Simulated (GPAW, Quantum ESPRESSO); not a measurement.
# Core-hole calculation of the O K edge in IrO2 (P4_2/mnm)

Do two independent programs agree on the O K edge of IrO2 (P4_2/mnm)? The same cell and functional are run with XSpectra and with GPAW.

Main program and level: Quantum ESPRESSO 7.5; core-hole supercells, plane-wave PAW PBE, without spin-orbit coupling (first program; GPAW 26.7.0 follows as the second).

An experiment to compare with: “Lithium-Directed Transformation of Amorphous Iridium (Oxy)hydroxides To Produce Active Water Oxidation Catalysts” (2023, pmc:10037335). Amorphous iridium oxyhydroxide was heated with or without residual lithium carbonate, giving either a layered nanocrystalline lithium iridate or rutile IrO2. The products were characterised by diffraction, photoemission and X-ray absorption, and tested as oxygen evolution catalysts in acid. It reports O K-edge features by O K-edge NEXAFS, total electron yield on pelletized powder annealed in air at 500 C; the values are set beside the results at the end.

## Step 1: Starting point

It takes space group P4_2/mnm (No. 136, tetragonal). The conventional cell has a = 4.505 Å, b = 4.505 Å, c = 3.159 Å, α = 90.00°, β = 90.00°, γ = 90.00°. Nearest to Ir lie 6 O at 1.96 to 2.00 Å. Nearest to O lie 3 Ir at 1.96 to 2.00 Å. Farther neighbours and most contacts between anions are not listed.

## Step 2: The field without a hole (Quantum ESPRESSO)

The ground state comes first: it tells whether the system has a gap, which decides how the excited electron is treated.

Contents of scf.in:

```
&control
   calculation='scf', prefix='x', pseudo_dir='../pp', outdir='tmp', tprnfor=.true.
/
&system
   ibrav=0, nat=6, ntyp=3, nbnd=26
   ecutwfc=50, ecutrho=360
   occupations='smearing', smearing='mv', degauss=0.015
/
&electrons
   conv_thr=6.0e-08, electron_maxstep=120
   mixing_beta=0.5
/
ATOMIC_SPECIES
Ir 1.0 Ir.pbe-n-kjpaw.UPF
O3 1.0 O.pbe-n-kjpaw.UPF
O 1.0 O.pbe-n-kjpaw.UPF
CELL_PARAMETERS angstrom
  4.50510000 0.00000000 0.00000000
  0.00000000 4.50510000 0.00000000
  0.00000000 0.00000000 3.15860000
ATOMIC_POSITIONS crystal
Ir   0.50000000 0.50000000 0.50000000
Ir   0.00000000 0.00000000 0.00000000
O3   0.80770000 0.19230000 0.50000000
O    0.69230000 0.69230000 0.00000000
O    0.19230000 0.80770000 0.50000000
O    0.30770000 0.30770000 0.00000000
K_POINTS automatic
6 6 8 0 0 0
```

Contents of Ir.pbe-n-kjpaw.ld1.in:

```
&input
   title='Ir', zed=77., rel=1, iswitch=3, dft='PBE',
   config='[Xe] 4f14 6s2 6p0 5d7'
/
&inputp
   file_pseudopw='Ir.pbe-n-kjpaw.UPF', author='',
   lpaw=.true.,
   pseudotype=3,
   lloc=-1,
   rcloc=2.1,
   which_augfun='PSQ',
   rmatch_augfun_nc=.true.,
   nlcc=.true.,
   new_core_ps=.true.,
   rcore=1.8,
   tm=.true.,
   lgipaw_reconstruction=.true., use_paw_as_gipaw=.true.
/
6
6S  1  0  2.00  0.00  1.90  2.40  0.0
6S  1  0  0.00  0.40  1.90  2.40  0.0
6P  2  1  0.00  0.00  2.30  2.70  0.0
6P  2  1  0.00  6.40  2.30  2.70  0.0
5D  3  2  7.00  0.00  1.10  2.00  0.0
5D  3  2  0.00  4.30  1.10  2.00  0.0
```

Contents of O.pbe-n-kjpaw.ld1.in:

```
&input
   title='O', zed=8., rel=1, iswitch=3, dft='PBE',
   config='[He] 2s2 2p4'
/
&inputp
   file_pseudopw='O.pbe-n-kjpaw.UPF', author='',
   lpaw=.true.,
   pseudotype=3,
   lloc=-1,
   rcloc=1.1,
   which_augfun='PSQ',
   rmatch_augfun_nc=.true.,
   nlcc=.true.,
   new_core_ps=.true.,
   rcore=0.7,
   tm=.true.,
   lgipaw_reconstruction=.true., use_paw_as_gipaw=.true.
/
4
2S  1  0  2.00  0.00  1.00  1.30  0.0
2S  1  0  0.00  1.00  1.00  1.30  0.0
2P  2  1  4.00  0.00  0.90  1.35  0.0
2P  2  1  0.00  0.05  0.90  1.35  0.0
```

On the command line:

```
$ OMP_NUM_THREADS=1 mpirun --oversubscribe --bind-to none -np 4 pw.x -nk 4 -in scf.in > scf.out
```

The program printed:

```text
     [... banner and references ...]
using ibrav=0 with symmetry is DISCOURAGED, use correct ibrav instead

     G-vector sticks info
     --------------------

     Using Slab Decomposition

     bravais-lattice index     =            0
     lattice parameter (alat)  =       8.5134  a.u.
     unit-cell volume          =     432.6135 (a.u.)^3
     number of atoms/cell      =            6
     number of atomic types    =            3
     number of electrons       =        42.00
     number of Kohn-Sham states=           26
     kinetic-energy cutoff     =      50.0000  Ry
     charge density cutoff     =     360.0000  Ry
     scf convergence threshold =      6.0E-08
     mixing beta               =       0.5000
     number of iterations used =            8  plain     mixing
     Exchange-correlation= SLA  PW   PBX  PBC
                           (   1   4   3   4   0   0   0)

     celldm(1)=   8.513405  celldm(2)=   0.000000  celldm(3)=   0.000000
     celldm(4)=   0.000000  celldm(5)=   0.000000  celldm(6)=   0.000000

     crystal axes: (cart. coord. in units of alat)
               a(1) = (   1.000000   0.000000   0.000000 )
               a(2) = (   0.000000   1.000000   0.000000 )
               a(3) = (   0.000000   0.000000   0.701117 )

     reciprocal axes: (cart. coord. in units 2 pi/alat)
               b(1) = (  1.000000  0.000000  0.000000 )
               b(2) = (  0.000000  1.000000  0.000000 )
               b(3) = (  0.000000  0.000000  1.426296 )

     PseudoPot. #1 for Ir:     Pseudo is Projector augmented-wave + core cor, Zval =  9.0

     ../pp/O.pbe-n-kjpaw.UPF
     Pseudo is Projector augmented-wave + core cor, Zval =  6.0
     Shape of augmentation charge: PSQ
     Using radial grid of 1095 points,  4 beta functions with:
                l(1) =   0
                l(2) =   0
                l(3) =   1
                l(4) =   1
     Q(r) pseudized with 0 coefficients

     ../pp/O.pbe-n-kjpaw.UPF
     Pseudo is Projector augmented-wave + core cor, Zval =  6.0
     Shape of augmentation charge: PSQ
     Using radial grid of 1095 points,  4 beta functions with:
                l(1) =   0
                l(2) =   0
                l(3) =   1
                l(4) =   1
     Q(r) pseudized with 0 coefficients

     atomic species   valence    mass     pseudopotential
     Ir                9.00     1.00000     Ir( 1.00)
     O3                6.00     1.00000     O ( 1.00)
     O                 6.00     1.00000     O ( 1.00)

      4 Sym. Ops. (no inversion) found

   Cartesian axes

     site n.     atom                  positions (alat units)
         1        Ir     tau(   1) = (   0.5000000   0.5000000   0.3505583  )
         2        Ir     tau(   2) = (   0.0000000   0.0000000   0.0000000  )
         3        O3     tau(   3) = (   0.8077000   0.1923000   0.3505583  )
         4        O      tau(   4) = (   0.6923000   0.6923000   0.0000000  )
         5        O      tau(   5) = (   0.1923000   0.8077000   0.3505583  )
         6        O      tau(   6) = (   0.3077000   0.3077000   0.0000000  )

     number of k points=    65  Marzari-Vanderbilt smearing, width (Ry)=  0.0150
                       cart. coord. in units 2pi/alat
        k(    1) = (   0.0000000   0.0000000   0.0000000), wk =   0.0069444
        k(    2) = (   0.0000000   0.0000000   0.1782871), wk =   0.0138889
        k(    3) = (   0.0000000   0.0000000   0.3565741), wk =   0.0138889
        k(    4) = (   0.0000000   0.0000000   0.5348612), wk =   0.0138889
        k(    5) = (   0.0000000   0.0000000  -0.7131482), wk =   0.0069444
[...]
k(   63) = (   0.3333333  -0.3333333   0.3565741), wk =   0.0277778
        k(   64) = (   0.3333333  -0.3333333   0.5348612), wk =   0.0277778
        k(   65) = (   0.3333333  -0.3333333  -0.7131482), wk =   0.0138889

     Dense  grid:    49961 G-vectors     FFT dimensions: (  54,  54,  40)

[...]
3.8940   5.8756   6.8435   6.8435   7.1624   7.8735   7.8735   9.0084
[...]
15.3985  16.2730

          k = 0.0000 0.0000 0.3566 (  2585 PWs)   bands (ev):

[...]
14.6840  15.9140

          k = 0.0000 0.0000 0.5349 (  2606 PWs)   bands (ev):

[...]
14.1550  14.9664

          k = 0.0000 0.0000-0.7131 (  2606 PWs)   bands (ev):

[...]
14.4471  14.4471

          k = 0.0000 0.1667 0.0000 (  2601 PWs)   bands (ev):

[...]
k = 0.0000 0.1667-0.7131 (  2598 PWs)   bands (ev):

[...]
k = 0.0000 0.3333-0.7131 (  2588 PWs)   bands (ev):

[...]
k = 0.0000-0.5000 0.0000 (  2596 PWs)   bands (ev):

[...]
k = 0.0000-0.5000 0.1783 (  2586 PWs)   bands (ev):

[...]
k = 0.0000-0.5000 0.3566 (  2574 PWs)   bands (ev):

[...]
k = 0.0000-0.5000 0.5349 (  2564 PWs)   bands (ev):

[...]
k = 0.0000-0.5000-0.7131 (  2572 PWs)   bands (ev):

[...]
k = 0.1667 0.1667-0.7131 (  2590 PWs)   bands (ev):

[...]
k = 0.1667 0.3333-0.7131 (  2588 PWs)   bands (ev):

[...]
k = 0.1667-0.5000 0.0000 (  2588 PWs)   bands (ev):

[...]
k = 0.1667-0.5000-0.7131 (  2580 PWs)   bands (ev):

[...]
k = 0.3333 0.3333 0.1783 (  2584 PWs)   bands (ev):

[...]
k = 0.3333 0.3333 0.3566 (  2580 PWs)   bands (ev):

[...]
k = 0.3333 0.3333 0.5349 (  2585 PWs)   bands (ev):

[...]
k = 0.3333 0.3333-0.7131 (  2578 PWs)   bands (ev):

[...]
k = 0.3333-0.5000-0.7131 (  2572 PWs)   bands (ev):

[...]
k =-0.5000-0.5000 0.0000 (  2556 PWs)   bands (ev):

[...]
k =-0.5000-0.5000 0.1783 (  2568 PWs)   bands (ev):

[...]
k =-0.5000-0.5000 0.3566 (  2576 PWs)   bands (ev):

[...]
k =-0.5000-0.5000 0.5349 (  2596 PWs)   bands (ev):

[...]
k =-0.5000-0.5000-0.7131 (  2584 PWs)   bands (ev):

[...]
k = 0.1667-0.1667-0.7131 (  2590 PWs)   bands (ev):

[...]
k = 0.3333-0.1667-0.7131 (  2588 PWs)   bands (ev):

[...]
k = 0.3333-0.3333 0.1783 (  2584 PWs)   bands (ev):

[...]
k = 0.3333-0.3333 0.3566 (  2580 PWs)   bands (ev):

[...]
14.6726  15.6596

          k = 0.3333-0.3333 0.5349 (  2585 PWs)   bands (ev):

[...]
14.9151  15.8268

          k = 0.3333-0.3333-0.7131 (  2578 PWs)   bands (ev):

    -8.2676  -8.1288  -7.9612  -7.8171   3.0634   3.5526   3.6002   3.8617
     3.9984   5.3785   5.8720   5.8811   6.9532   7.3265   7.7237   8.3878
     9.3922   9.8283   9.8646  10.5333  11.1016  12.0468  12.9490  13.9334
    14.9416  15.9253

     the Fermi energy is    11.6079 ev

!    total energy              =   -1609.53738786 Ry
     total all-electron energy =    -71913.400364 Ry
     estimated scf accuracy    <       0.00000004 Ry
     smearing contrib. (-TS)   =       0.00020767 Ry
     internal energy E=F+TS    =   -1609.53759553 Ry

     The total energy is F=E-TS. E is the sum of the following terms:
     one-electron contribution =      -3.41076851 Ry
     hartree contribution      =      41.24861428 Ry
     xc contribution           =     -76.80254280 Ry
     ewald contribution        =    -193.89312583 Ry
     one-center paw contrib.   =   -1376.67977267 Ry

     convergence has been achieved in  13 iterations

     Forces acting on atoms (cartesian axes, Ry/au):

     atom    1 type  1   force =    -0.00001427    0.00001427    0.00000000
     atom    2 type  1   force =     0.00001814   -0.00001814    0.00000000
     atom    3 type  2   force =     0.00269647   -0.00269647    0.00000000
     atom    4 type  3   force =    -0.00270573   -0.00269923    0.00000000
     atom    5 type  3   force =    -0.00269385    0.00269385    0.00000000
     atom    6 type  3   force =     0.00269923    0.00270573    0.00000000

     Total force =     0.007633     Total SCF correction =     0.000102

     XML data file, charge density, pseudopotentials, collected wavefunctions

=------------------------------------------------------------------------------=
   JOB DONE.
=------------------------------------------------------------------------------=
```

Wall time 40 s (4 MPI ranks of Arm Neoverse V1, shared host); peak memory 0.14 GiB.

Absorbing atoms carry a label of their own (element plus a letter or digit), as the spectrum program needs them as separate species.

The mesh shows no gap, so the system is treated as a metal and the core electron is put at the Fermi level (neutral cell).

## Step 3: Spectrum without a core hole, O atom 3 (Quantum ESPRESSO)

Without a hole the spectrum is the empty density of states of the right symmetry on the absorber, weighted by matrix elements. It needs only the small cell and serves as the baseline.

The absorber has 1 Ir at 1.96 Å and 2 Ir at 2.00 Å (distorted trigonal planar, site symmetry m2m).

Contents of xspectra.in:

```
&input_xspectra
   calculation='xanes_dipole', edge='K'
   prefix='x', outdir='tmp', xiabs=2, xe0=11.6079
   xonly_plot=.false., x_save_file='xanes.sav'
   xniter=3000, xcheck_conv=20, xerror=0.005
   xcoordcrys=.false., xepsilon(1)=1, xepsilon(2)=0, xepsilon(3)=0
/
&plot
   xnepoint=413, xemin=-10, xemax=45, terminator=.true., cut_occ_states=.true.
   xgamma=0.4
/
&pseudos
   filecore='../O.wfc'
/
&cut_occ
   cut_desmooth=0.1, cut_stepl=0.05, cut_stepu=0.05, cut_ierror=1e-5
/
7 7 9 0 0 0
```

On the command line:

```
$ OMP_NUM_THREADS=1 mpirun --oversubscribe --bind-to none -np 4 xspectra.x -nk 4 -in xspectra.in > xspectra.out
```

The program printed:

```text
     [... banner and references ...]
Reading input_file

     calculation: xanes_dipole

     xepsilon  [cartesian coordinates]:   1.000000   0.000000   0.000000

     xonly_plot: FALSE
        => complete calculation: Lanczos + spectrum plot

     filecore (core-wavefunction file): ../O.wfc

     main plot parameters:
        cut_occ_states: TRUE
        gamma_mode:  constant
        -> using xgamma [eV]:  0.40
        xemin [eV]: -10.00
        xemax [eV]:  45.00
        xnepoint:  413
        xe0 [eV]:  11.607900 (energy zero read in input file)

[...]
Results of STEP 1 successfully written in x_save_file
     x_save_file name:
     ->  xanes.sav
     x_save_file version:  2

     ... End STEP 1 ...

     ... Begin STEP 2 ...

     The spectrum is calculated using the following parameters:
        xe0 [eV]:   11.6079
        the occupied states are elimintate from the spectrum
        xemin [eV]: -10.00
        xemax [eV]:  45.00
        xnepoint:  413
        constant broadening parameter [eV]:    0.400
        Core level energy [eV]:  -543.1
         (from electron binding energy of neutral atoms in X-ray data booklet)

     Cross-section successfully written in xanes.dat

     ... End STEP 2 ...

                                END JOB XSpectra
```

Wall time 2 min (4 MPI ranks); peak memory 0.11 GiB.

The O K spectrum, O atom 3, no core hole (energy from the energy zero of the input (xe0, at the border of filled and empty states); intensity scaled to a mean of 1 over the first 20 eV; the points at xe0, where the cut of filled states can leave a spike, are interpolated; polarised curves are means over the symmetry-equivalent atoms):

```csv
E (eV),isotropic,ε ⊥ c,ε ∥ c
-2.0,0.08,0.09,0.06
-1.4,0.13,0.15,0.07
-0.8,0.24,0.30,0.10
-0.2,0.70,0.97,0.16
0.4,1.30,1.83,0.26
1.0,0.76,0.92,0.43
1.6,0.74,0.65,0.94
2.2,1.11,0.83,1.66
2.8,1.41,0.98,2.25
3.4,1.96,1.29,3.28
4.0,2.14,1.61,3.19
4.6,1.53,1.50,1.59
5.2,0.74,0.77,0.66
5.8,0.47,0.48,0.44
6.4,0.40,0.39,0.42
7.0,0.50,0.49,0.51
7.6,0.65,0.63,0.69
8.2,0.85,0.84,0.87
8.8,1.17,1.08,1.36
9.4,1.31,1.19,1.55
10.0,1.42,1.15,1.96
10.6,1.52,1.18,2.20
11.2,1.51,1.12,2.30
11.8,1.21,0.98,1.67
12.4,1.03,0.92,1.23
13.0,1.28,1.44,0.94
13.6,1.22,1.46,0.74
14.2,1.24,1.55,0.61
14.8,1.13,1.42,0.54
15.4,0.92,1.13,0.50
16.0,0.72,0.85,0.44
16.6,0.65,0.72,0.50
17.2,0.53,0.56,0.49
17.8,0.49,0.42,0.62
18.4,0.48,0.35,0.73
19.0,0.38,0.29,0.57
19.6,0.37,0.31,0.49
20.2,0.40,0.39,0.42
20.8,0.47,0.51,0.38
21.4,0.47,0.57,0.29
22.0,0.62,0.77,0.31
22.6,0.66,0.81,0.36
23.2,0.55,0.66,0.33
23.8,0.53,0.62,0.37
24.4,0.44,0.45,0.41
25.0,0.43,0.40,0.49
25.6,0.55,0.52,0.61
26.2,0.67,0.69,0.61
26.8,0.65,0.71,0.53
27.4,0.57,0.61,0.47
28.0,0.48,0.46,0.51
28.6,0.48,0.41,0.62
29.2,0.54,0.43,0.75
29.8,0.54,0.47,0.69
30.4,0.50,0.45,0.62
31.0,0.53,0.44,0.72
31.6,0.60,0.47,0.86
```

Main maxima below 24 eV (height): 0.3 eV (1.31), 3.8 eV (2.18), 11.0 eV (1.59), 13.2 eV (1.37), 14.3 eV (1.25) and 22.4 eV (0.70). A K edge sees empty p states; the first features are O p mixed into the empty d states of the Ir neighbours, and the broad ones above probably into the cations' higher empty bands.

## Step 4: Another broadening

The final state's lifetime shortens with energy, so measured features broaden above the edge; the saved Lanczos coefficients are redrawn with a width that grows.

Contents of xspectra_plot.in:

```
&input_xspectra
   calculation='xanes_dipole', edge='K'
   prefix='x', outdir='tmp', xiabs=2, xe0=11.6079
   xonly_plot=.true., x_save_file='xanes.sav'
   xniter=3000, xcheck_conv=20, xerror=0.005
   xcoordcrys=.false., xepsilon(1)=1, xepsilon(2)=0, xepsilon(3)=0
/
&plot
   xnepoint=413, xemin=-10, xemax=45, terminator=.true., cut_occ_states=.true.
   gamma_mode='variable', gamma_energy(1)=4, gamma_energy(2)=25, gamma_value(1)=0.3, gamma_value(2)=2.5
/
&pseudos
   filecore='../O.wfc'
/
&cut_occ
   cut_desmooth=0.1, cut_stepl=0.05, cut_stepu=0.05, cut_ierror=1e-5
/
7 7 9 0 0 0
```

On the command line:

```
$ OMP_NUM_THREADS=1 xspectra.x -in xspectra_plot.in > xspectra_plot.out
```

The program printed:

```text
     [... banner and references ...]
Reading input_file
     -------------------------------------------------------------------------

     calculation: xanes_dipole

     xonly_plot: TRUE
        => only the spectrum plot

     main plot parameters:
        cut_occ_states: TRUE
        gamma_mode:  variable
        -> first, constant up to point ( 4.00, 0.30) [eV]
        -> then, linear up to point (25.00, 2.50) [eV]
        -> finally, constant up to xemax
        xemin [eV]: -10.00
        xemax [eV]:  45.00
        xnepoint:  413
[...]
xemin [eV]: -10.00
        xemax [eV]:  45.00
        xnepoint:  413
        energy-dependent broadening parameter:
         -> first, constant up to point ( 4.00, 0.30) [eV]
         -> then, linear up to point (25.00, 2.50) [eV]
         -> finally, constant up to xemax
        Core level energy [eV]:  -543.1
         (from electron binding energy of neutral atoms in X-ray data booklet)

     Cross-section successfully written in xanes.dat

     -------------------------------------------------------------------------
                                END JOB XSpectra
     -------------------------------------------------------------------------
[key lines of the parts left out:]
Fermi level [eV]:  11.9620
```

Elapsed: 9.7 s, on 1 MPI rank; peak memory 0.06 GiB.

With a Lorentzian half width 0.3 eV up to 4 eV, rising linearly to 2.5 eV at 25 eV, the maxima are 0.3 eV (1.52), 3.8 eV (2.36) and 10.7 eV (1.32).

## Step 5: Reference energy of the supercell (Quantum ESPRESSO)

The photon energy needs a difference of total energies, so the cell and mesh of the coming hole run are first run without a hole.

Contents of scf.in:

```
&control
   calculation='scf', prefix='x', pseudo_dir='../pp', outdir='tmp', tprnfor=.true.
/
&system
   ibrav=0, nat=24, ntyp=2, nbnd=104
   ecutwfc=50, ecutrho=360
   occupations='smearing', smearing='mv', degauss=0.015
/
&electrons
   conv_thr=2.4e-07, electron_maxstep=120
   mixing_beta=0.5
/
ATOMIC_SPECIES
Ir 1.0 Ir.pbe-n-kjpaw.UPF
O 1.0 O.pbe-n-kjpaw.UPF
CELL_PARAMETERS angstrom
  -4.50510000 4.50510000 0.00000000
  -4.50510000 -4.50510000 0.00000000
  4.50510000 0.00000000 6.31720000
ATOMIC_POSITIONS crystal
Ir   0.12500000 0.62500000 0.25000000
Ir   0.62500000 0.12500000 0.25000000
Ir   0.37500000 0.87500000 0.75000000
Ir   0.87500000 0.37500000 0.75000000
Ir   0.00000000 0.00000000 0.00000000
Ir   0.50000000 0.50000000 0.00000000
Ir   0.25000000 0.25000000 0.50000000
Ir   0.75000000 0.75000000 0.50000000
O    0.81730000 0.62500000 0.25000000
O    0.31730000 0.12500000 0.25000000
O    0.06730000 0.87500000 0.75000000
O    0.56730000 0.37500000 0.75000000
O    0.00000000 0.30770000 0.00000000
O    0.50000000 0.80770000 0.00000000
O    0.25000000 0.55770000 0.50000000
O    0.75000000 0.05770000 0.50000000
O    0.43270000 0.62500000 0.25000000
O    0.93270000 0.12500000 0.25000000
O    0.68270000 0.87500000 0.75000000
O    0.18270000 0.37500000 0.75000000
O    0.00000000 0.69230000 0.00000000
O    0.50000000 0.19230000 0.00000000
O    0.25000000 0.94230000 0.50000000
O    0.75000000 0.44230000 0.50000000
K_POINTS automatic
5 5 5 0 0 0
```

On the command line:

```
$ OMP_NUM_THREADS=1 mpirun --oversubscribe --bind-to none -np 4 pw.x -nk 4 -in scf.in > scf.out
```

The program printed:

```text
     [... banner and references ...]
[banner, memory and clock lines left out]
Found identity + (  0.5000 -0.5000  0.0000) symmetry
     This is a supercell, fractional translations are disabled
     using ibrav=0 with symmetry is DISCOURAGED, use correct ibrav instead

     G-vector sticks info

     bravais-lattice index     =            0
     lattice parameter (alat)  =      12.0398  a.u.
     unit-cell volume          =    1730.4541 (a.u.)^3
[...]
atom    1 type  1   force =    -0.00000000    0.00000000   -0.00000295
     atom    2 type  1   force =    -0.00000000    0.00000000   -0.00001146
     atom    3 type  1   force =     0.00000000    0.00000000    0.00001146
[...]
atom   23 type  2   force =     0.00297266    0.00297266    0.00001298
     atom   24 type  2   force =     0.00297266    0.00297266   -0.00001298

     Total force =     0.016803     Total SCF correction =     0.000384

     XML data file, charge density, pseudopotentials, collected wavefunctions
[key lines of the parts left out:]
!    total energy              =   -6438.14871217 Ry
the Fermi energy is    11.6304 ev
convergence has been achieved in  19 iterations
```

It took 9.9 min on 4 MPI ranks; peak memory 0.5 GiB; 40 min of CPU time.

Reference energy: -3913726.616 eV with the cores included.

[end of part 1 of 5]

[Banner, clock and machine lines of the logs are left out without a mark of their own.]

[Logs are printed without paths, hosts, clocks, repeated set-up lines and the standing remarks that a program may print on its own settings, such as how far it seeks lower states.]

[Hosts, paths, dates, database ids (printed as entryN), source tags and the programs' standing remarks are cut or masked in the printed files.]

[Lists of maxima count a maximum above −3 eV only where it reaches 4 % of the highest in the window and stands out from its surroundings by 2 % of it (1.5 % where it reaches 55 %); shoulders and weaker maxima are passed over, and of the rest the first, up to two pre-edge ones and the few strongest are named.]
